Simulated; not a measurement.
# AlN (F-43m): phonons and vibrational spectra, part 2 of 3

How does AlN (F-43m) vibrate, and is this structure a minimum?

DFT LDA, scalar-relativistic, plane waves, PAW.

So far. Step 3 (Tight relaxation): The forces vanish by symmetry and the pressure is -0.001 GPa, within the tolerances set. The cell now holds 10.23 Å³/atom. The relaxed cell has a = 4.342 Å (conventional setting).

## 4. Zone-centre response

The zone centre comes first: it holds the modes that light can see, as far as symmetry allows. The response to a homogeneous field gives the Born charges and the dielectric tensor, and its change with displacement the Raman tensors.

File input.yaml:

```yaml
crystal:
  lattice:
    - [0.0, 2.1711276015, 2.1711276015]
    - [2.1711276015, 0.0, 2.1711276015]
    - [2.1711276015, 2.1711276015, 0.0]
  atoms:
    - { symbol: Al, position: [0.0, 0.0, 0.0] }
    - { symbol: "N", position: [0.75, 0.75, 0.75] }
kpoints:
  mp_grid: { grid: [8, 8, 8] }
hamiltonian:
  xc: lda
scf:
  occupations: { method: fixed }
output:
  eigenvalues: true
phonons:
  method: dfpt
  dielectric: true
  rigid_motions: translations
  raman: true
```

The run is started by

```
dft run input.yaml --threads 4 --pin off --max-ram 7168MiB --backend cpu --events-out ev --progress --plain --runs-dir out
```

Numbers of over 12 decimals in the logs are rounded to 6 here.

What it wrote:

```text
[...]
Crystal: 2 atoms, lattice volume = 20.469 Å³
Basis set: ecut = 420 eV, 411 PW (Γ), exchange–correlation on 48×48×48 points (8 copies of the dense FFT grid, shifted against one another)
Bands: 8, of which v1, the nominal top of the filled ones, is band 4 counted from 1 (3 counted from 0)
Symmetry: 24 space group operations
k-points: 95 of 512 (irreducible under 4 space group operations, time reversal used)
[...]
SCF iter   1: F=—  HF=-889.817344 eV  |F-HF|=—  |Δ(HF+E_count)|=         —  Δρ=8.92e-3  dr2=1.84e-2  ethr=1.77e-3  ⟨swp⟩=4.7  Hψ=5077  notcnv=0  defer=11
[...]
SCF iter   6: F=-889.811579 eV  HF=-889.811579 eV  |F-HF|=5.00e-12  |Δ(HF+E_count)|=  9.65e-10  Δρ=4.60e-7  dr2=1.17e-11  ethr=1.25e-12  ⟨swp⟩=6.9  Hψ=4228  notcnv=0
SCF 1 converged in 6 iterations: F = -889.811579 eV  dr2 = 1.17e-11
[...]
DFPT response loops at Γ: preconditioner auto → none (the input reference at scf.mixing.eps_inf says where Resta's filter doesn't serve); β = 0.50; Broyden in place of MSR1
── the response to a field inside a basis, on 10×10×10 k-points: an SCF that follows is theirs, and a resumed run solves both again ──
Bands: 5, of which v1, the nominal top of the filled ones, is band 4 counted from 1 (3 counted from 0)
k-points: 110
[...]
Eigensolver: Dense (110 Hₖ)
SCF iter   1: F=—  HF=-889.816832 eV  |F-HF|=—  |Δ(HF+E_count)|=         —  Δρ=7.59e-4  dr2=1.56e-5  ethr=1.00e-1
[...]
SCF iter   5: F=-889.816834 eV  HF=-889.816834 eV  |F-HF|=1.14e-13  |Δ(HF+E_count)|=  6.81e-10  Δρ=1.74e-7  dr2=1.82e-12  ethr=8.50e-11
SCF 1 converged in 5 iterations: F = -889.816834 eV  dr2 = 1.82e-12
[...]
SCF converged after 6 iterations
Free energy (F): -889.811579 eV
[...]
Internal energy: -889.811579 eV  (E = F + TS)
E sigma→0 (E₀):  -889.811579 eV
Fermi energy:    6.862142 eV
[...]
--- Band table (eV; the first three rows and the last of 95) ---
[...]
--- Phonons (Γ-DFPT): 2 representative perturbations + reference, on 95 of 512 k-points (Σ response iterations 6) ---
  k mesh reduced under 4 symmetry operations, with k and −k counted as one. Each operation leaves every solved perturbation unchanged. A smaller set is not considered because the run solves the response to a homogeneous field
  ASR residual: 1.306e-4 → 0.000e0 eV/Å²; symmetrization residual: 1.289e-6 eV/Å²
  ASR residual per site (eV/Å²): 5.44e-5 1.31e-4
  Γ frequencies (cm⁻¹): 0.00 0.00 0.00 664.15 664.15 664.15
  ε∞ (high-frequency dielectric tensor):
        4.537986    -0.000000     0.000000
       -0.000000     4.537986     0.000000
        0.000000     0.000000     4.537986
  ε⁰ (static dielectric tensor: ions relaxed, cell fixed):
        8.366996    -0.000000     0.000000
       -0.000000     8.366996    -0.000000
        0.000000    -0.000000     8.366996
  ε⁰ − ε∞ (ionic part):
        3.829010    -0.000000     0.000000
       -0.000000     3.829010    -0.000000
        0.000000    -0.000000     3.829010
  softest optical mode at Γ: 664.15 cm⁻¹; the repairs (sum rule, projections) moved no ω² at Γ by more than (1.64 cm⁻¹)²
  Born effective charges Z* (e; rows j = field, columns β = displacement):
    site 0:
         2.54516    0.00000    0.00000
        -0.00000    2.54516    0.00000
        -0.00000    0.00000    2.54516
    site 1:
        -2.54516   -0.00000   -0.00000
         0.00000   -2.54516   -0.00000
         0.00000   -0.00000   -2.54516
  Z* charge neutrality: 1.342e-3 e pre-enforcement
  solved inside a basis spanned on kpoints, on 10×10×10 k-points transformed towards the longest dipole: ε∞ is read to err by 1.2e-2, Z* by 9.4e-3 e (field_mesh: kpoints solves on kpoints); Z* is corrected for what the basis lacks
  Raman tensors (in the event stream and the table raman_tensors.tsv): an entry may err by 5.3e-4 Å², one of the second-order susceptibility by 2.8e-3 pm/V (basis, points and sum rule); their sum over the sites missed zero by 1.233e-5 Å² ahead of its enforcement
  optical modes at Γ without the LO–TO term, one row a degenerate level:
      ω (cm⁻¹)  modes    IR ((D/Å)²/amu)  static Raman (Å⁴/amu)  depolarisation
        664.15      3            48.6255                16.1412           0.750
  optical modes at Γ + LO–TO along q̂ = [1.0000, 0.0000, 0.0000]:
      ω (cm⁻¹)  modes    IR ((D/Å)²/amu)  static Raman (Å⁴/amu)  depolarisation
        664.15      2            32.4170                10.7608           0.750
        901.82      1            16.2085                 4.9392           0.750
  optical modes at Γ + LO–TO along q̂ = [0.0000, 1.0000, 0.0000]:
      ω (cm⁻¹)  modes    IR ((D/Å)²/amu)  static Raman (Å⁴/amu)  depolarisation
        664.15      2            32.4170                10.7608           0.750
        901.82      1            16.2085                 4.9392           0.750
  optical modes at Γ + LO–TO along q̂ = [0.0000, 0.0000, 1.0000]:
      ω (cm⁻¹)  modes    IR ((D/Å)²/amu)  static Raman (Å⁴/amu)  depolarisation
        664.15      2            32.4170                10.7608           0.750
        901.82      1            16.2085                 4.9392           0.750
```

The job ended after 31 s (4 threads of Arm Neoverse N1, shared host; peak memory 0.55 GiB; 1.9 min of CPU time).

The column dr2 measures how far the density is from self-consistency, as an energy; F and HF (Harris–Foulkes) agree once it is small.

This step gave:

```yaml
sum_rule_residual_before_enforcement: 1.31e-4 eV/Å²
miss_of_the_charge_sum_rule: 0.001342 e
estimated_error_of_the_dielectric_tensor: 0.01201
estimated_error_of_the_born_charges: 0.009401 e
point_group: -43m
highest_optical_mode_at_the_zone_centre_no_lo_to_term: 664.1 cm⁻¹
lowest_optical_zone_centre_mode: 664.1 cm⁻¹
mean_high_frequency_dielectric_constant: 4.538
largest_born_charge_third_of_the_trace: 2.545 e
mean_static_dielectric_constant: 8.367
top_of_the_zone_centre_spectrum_with_the_field: 901.8 cm⁻¹
```

Without the LO-TO term. Patterns of degenerate modes are one choice out of their space. Modes at Γ, with each element's share of the kinetic energy:

```tsv
mode	frequency (cm⁻¹)	symmetry	Al %	N %
1	0.0	acoustic	66	34
2	0.0	acoustic	66	34
3	0.0	acoustic	66	34
4	664.1	T2	34	66
5	664.1	T2	34	66
6	664.1	T2	34	66
```

Displacements in mode 5 (664.1 cm⁻¹), the largest set to 1:
```
Al1 -0.52  0.00  0.00
N2   1.00  0.00  0.00
```

Optical modes at the zone centre, without and with the macroscopic field of the longitudinal modes; each column is sorted by frequency, so a row need not hold one and the same mode. Modes with and without the field, by row:

```tsv
rank among optical modes	no field (cm⁻¹)	q along (1, 0, 0) (cm⁻¹)
1	664.1	664.1
2	664.1	664.1
3	664.1	901.8
```

Born charge (rows field, columns displacement) (e), principal values of the symmetric part by kind of site:

```tsv
atom	atoms with these values	low	middle	high	mean
Al1	1	2.55	2.55	2.55	2.55
N2	1	-2.55	-2.55	-2.55	-2.55
```

In full for Al1:

```
2.55 0.00 0.00
0.00 2.55 0.00
0.00 0.00 2.55
```

High-frequency dielectric tensor:

```
4.54 0.00 0.00
0.00 4.54 0.00
0.00 0.00 4.54
```

Static dielectric tensor (ions relaxed, fixed cell):

```
8.37 0.00 0.00
0.00 8.37 0.00
0.00 0.00 8.37
```

Transverse modes. Lines of the infrared spectrum (strongest = 100):

```tsv
position (cm⁻¹)	label	relative intensity
664	T2	100
```

Activity x (w_L - w)^4 (n + 1)/w, 532 nm, 300 K; modes without the macroscopic field alone. Raman lines, with heights relative to the strongest:

```tsv
position (cm⁻¹)	label	relative intensity
664	T2	100
```

Static second-order susceptibility (pm/V), twice the coefficient d of second-harmonic generation. Second order susceptibility, by row:

```tsv
field along	xx	yy	zz	yz	xz	xy
x	0	0	0	0.4	0	0
y	0	0	0	0	0.4	0
z	0	0	0	0	0	0.4
```

Before it was imposed, the acoustic sum rule was missed by 1.3e-4 eV/Å² and the charge sum rule by 0.0013 e. Small misses are needed for a sound result but don't prove that mesh and cutoff are converged. The lowest optical mode is real, 664 cm⁻¹.

## 5. Phonons on a q mesh

Stability and thermal properties need the whole zone. Linear response on a 4×4×4 q mesh gives force constants as far as a supercell of that size would, and the tensors from the zone-centre run are typed in so that the long-range dipole term is interpolated apart.

input.yaml, the sections that differ from step 4:

```yaml
phonons:
  method: dfpt
  qmesh: [4, 4, 4]
  temperatures: { t_max: 1000, t_step: 50 }
  qpath:
    path:
      - [[0.0, 0.0, 0.0], [-0.5, -0.5, 0.0], [-0.375, -0.375, 0.25]]
      - [[-0.375, 0.0, 0.375], [0.0, 0.0, 0.0], [0.0, 0.0, 0.5], [-0.5, -0.25, 0.25], [-0.5, -0.5, 0.0]]
    npoints: 10
  non_analytic_term:
    high_frequency_dielectric_tensor: [[4.538, 0.0, 0.0], [0.0, 4.538, 0.0], [0.0, 0.0, 4.538]]
    born_effective_charges:
      - { species: Al, tensor: [[2.5452, 0.0, 0.0], [0.0, 2.5452, 0.0], [0.0, 0.0, 2.5452]] }
      - { species: "N", tensor: [[-2.5452, 0.0, 0.0], [0.0, -2.5452, 0.0], [0.0, 0.0, -2.5452]] }
    source: "zone-centre run at this cell"
# crystal, kpoints, hamiltonian, scf, output: as in step 4
```

What it wrote:

```text
Warning: phonons: the dynamical matrix that this run interpolates holds no multipole term above the dipole-dipole one, and a site of this crystal is no centre of inversion, so its interpolated transverse optical and acoustic branches and sound speeds can stay off near Gamma, and the density of states and the thermodynamics with them. What a run solves at a wave vector of phonons.qpoints, Gamma apart, where the deck admits one, is free of this, and under fd what a larger phonons.supercell samples
[...]
Crystal: 2 atoms, lattice volume = 20.469 Å³
Basis set: ecut = 420 eV, 411 PW (Γ), exchange–correlation on 48×48×48 points (8 copies of the dense FFT grid, shifted against one another)
Bands: 8, of which v1, the nominal top of the filled ones, is band 4 counted from 1 (3 counted from 0)
Symmetry: 24 space group operations
k-points: 29 of 512 (time reversal used)
[...]
SCF iter   1: F=—  HF=-889.817345 eV  |F-HF|=—  |Δ(HF+E_count)|=         —  Δρ=8.92e-3  dr2=1.84e-2  ethr=1.77e-3  ⟨swp⟩=4.6  Hψ=1551  notcnv=0  defer=4
[...]
SCF iter   7: F=-889.811579 eV  HF=-889.811579 eV  |F-HF|=2.27e-13  |Δ(HF+E_count)|=  4.77e-12  Δρ=5.00e-8  dr2=3.15e-13  ethr=1.00e-12  ⟨swp⟩=5.1  Hψ=1121  notcnv=0
SCF 1 converged in 7 iterations: F = -889.811579 eV  dr2 = 3.15e-13
[...]
NSCF: frozen V_eff on 29 k-points
[...]
DFPT response loops at q = (0, 0, 0) (fractional): preconditioner auto → none (the input reference at scf.mixing.eps_inf says where Resta's filter doesn't serve); β = 0.50; Broyden in place of MSR1
[...]
SCF converged after 7 iterations
Free energy (F): -889.811579 eV
[...]
Internal energy: -889.811579 eV  (E = F + TS)
E sigma→0 (E₀):  -889.811579 eV
Fermi energy:    6.862143 eV
[...]
--- Band table (eV; the first three rows and the last of 29) ---
[...]
--- Phonons (Γ-DFPT): 2 representative perturbations + reference (Σ response iterations 6) ---
  ASR residual: 4.599e-5 → 0.000e0 eV/Å²; symmetrization residual: 1.139e-6 eV/Å²
  ASR residual per site (eV/Å²): 2.29e-6 4.60e-5
  Γ frequencies (cm⁻¹): 0.00 0.00 0.00 664.15 664.15 664.15
--- Phonons (arbitrary-q DFPT): 8 irreducible q on the 4×4×4 mesh ---
  q = [0.0000, 0.0000, 0.0000] (star 1, of the zone-centre solve; hermiticity 1.52e-7, symmetrization 3.33e-15): -0.00 -0.00 -0.00 664.15 664.15 664.15
  q = [0.0000, 0.0000, 0.2500] (star 8, 2 solved perturbations on 288 of 512 k-point pairs; hermiticity 8.68e-8, symmetrization 3.39e-15): 163.96 163.96 369.33 660.03 660.03 843.64
[...]
q = [0.0000, 0.2500, 0.2500] (star 6, 4 solved perturbations in 528 linear systems a pass and spin channel, the states on 164 of 512 k-point pairs; hermiticity 8.14e-8, symmetrization 7.84e-15): 247.29 247.29 351.38 668.11 668.11 845.46
[...]
sum rule: each row above includes the acoustic sum rule's correction from the zone centre's row sums; it moved no ω² by more than (0.94 cm⁻¹)²
  mesh force constants: q→R imaginary residual 3.64e-18; ASR residual 4.599e-5 → 0.000e0 eV/Å²; symmetrization residual 1.066e-14 eV/Å²
  interpolated dispersion: 63 rows × 6 modes
  density of states and harmonic sums: on the 24×24×24 q-mesh, interpolated from the force constants of a 4×4×4 supercell (with the dipole–dipole term of supplied tensors)
  largest difference from the sums on the solved wave vectors: F 7.25e-3 eV, S 1.14e-5 and C_V 3.94e-6 eV/K
  zero-point energy: 0.195956 eV/cell   skipped modes (ω ≤ 0): 3   left out of the sums: 3.62e-5 of the cell's modes: C_V's classical limit lies that fraction below 3 k_B per atom; for a crystal, a wire or a layer, F and S can be off by more, and a phonons.interpolated_qmesh denser along its periods is the remedy for the sampling
```

Elapsed: 28 s, on 4 threads; peak memory 0.47 GiB; 1.7 min of CPU time.

Numbers from this step:

```yaml
sum_rule_residual_before_enforcement: 4.60e-5 eV/Å²
lowest_frequency_on_the_path: 0 cm⁻¹
highest_frequency_on_the_path_or_at_a_solved_wavevector: 901.8 cm⁻¹
mean_frequency: 526.8 cm⁻¹
debye_temperature_second_moment: 1045 K
logarithmic_mean_frequency: 481.3 cm⁻¹
lowest_mode_on_the_q_mesh_acoustic_modes_at_gamma_apart: 164.0 cm⁻¹
zero_point_energy_per_atom: 97.98 meV
heat_capacity_at_300_k: 15.04 J/(mol atoms K)
vibrational_entropy_at_300_k: 10.17 J/(mol atoms K)
edges_of_the_widest_gap_between_branches_on_path_and_mesh: 590.9, 652.3 cm⁻¹
```

Frequencies (cm⁻¹) solved at each irreducible wavevector; negative means imaginary. Frequencies by wavevector, by row:

```tsv
q in reciprocal lattice units	star	mode 1	mode 2	mode 3	mode 4	mode 5	mode 6
0 0 0	1	0	0	0	664.1	664.1	664.1
0 0 0.25	8	164	164	369.3	660	660	843.6
0 0 -0.5	4	226.6	226.6	583.3	654.5	654.5	733.1
0 0.25 0.25	6	247.3	247.3	351.4	668.1	668.1	845.5
0 0.25 -0.5	24	294.5	364.4	511.1	661.3	682.4	744.3
0 0.25 -0.25	12	240.2	363.1	459.3	652.5	688.9	770
0 -0.5 -0.5	3	337.9	337.9	590.9	667.8	667.8	718.5
0.25 -0.5 -0.25	6	373	419.2	511.6	661.1	672.7	724.4
```

[end of part 2 of 3]

[Logs are printed without paths, hosts, clocks, repeated set-up lines and the standing remarks that a program may print on its own settings, such as how far it seeks lower states.]

[Hosts, paths, dates, database ids (printed as entryN), source tags and the programs' standing remarks are cut or masked in the printed files.]
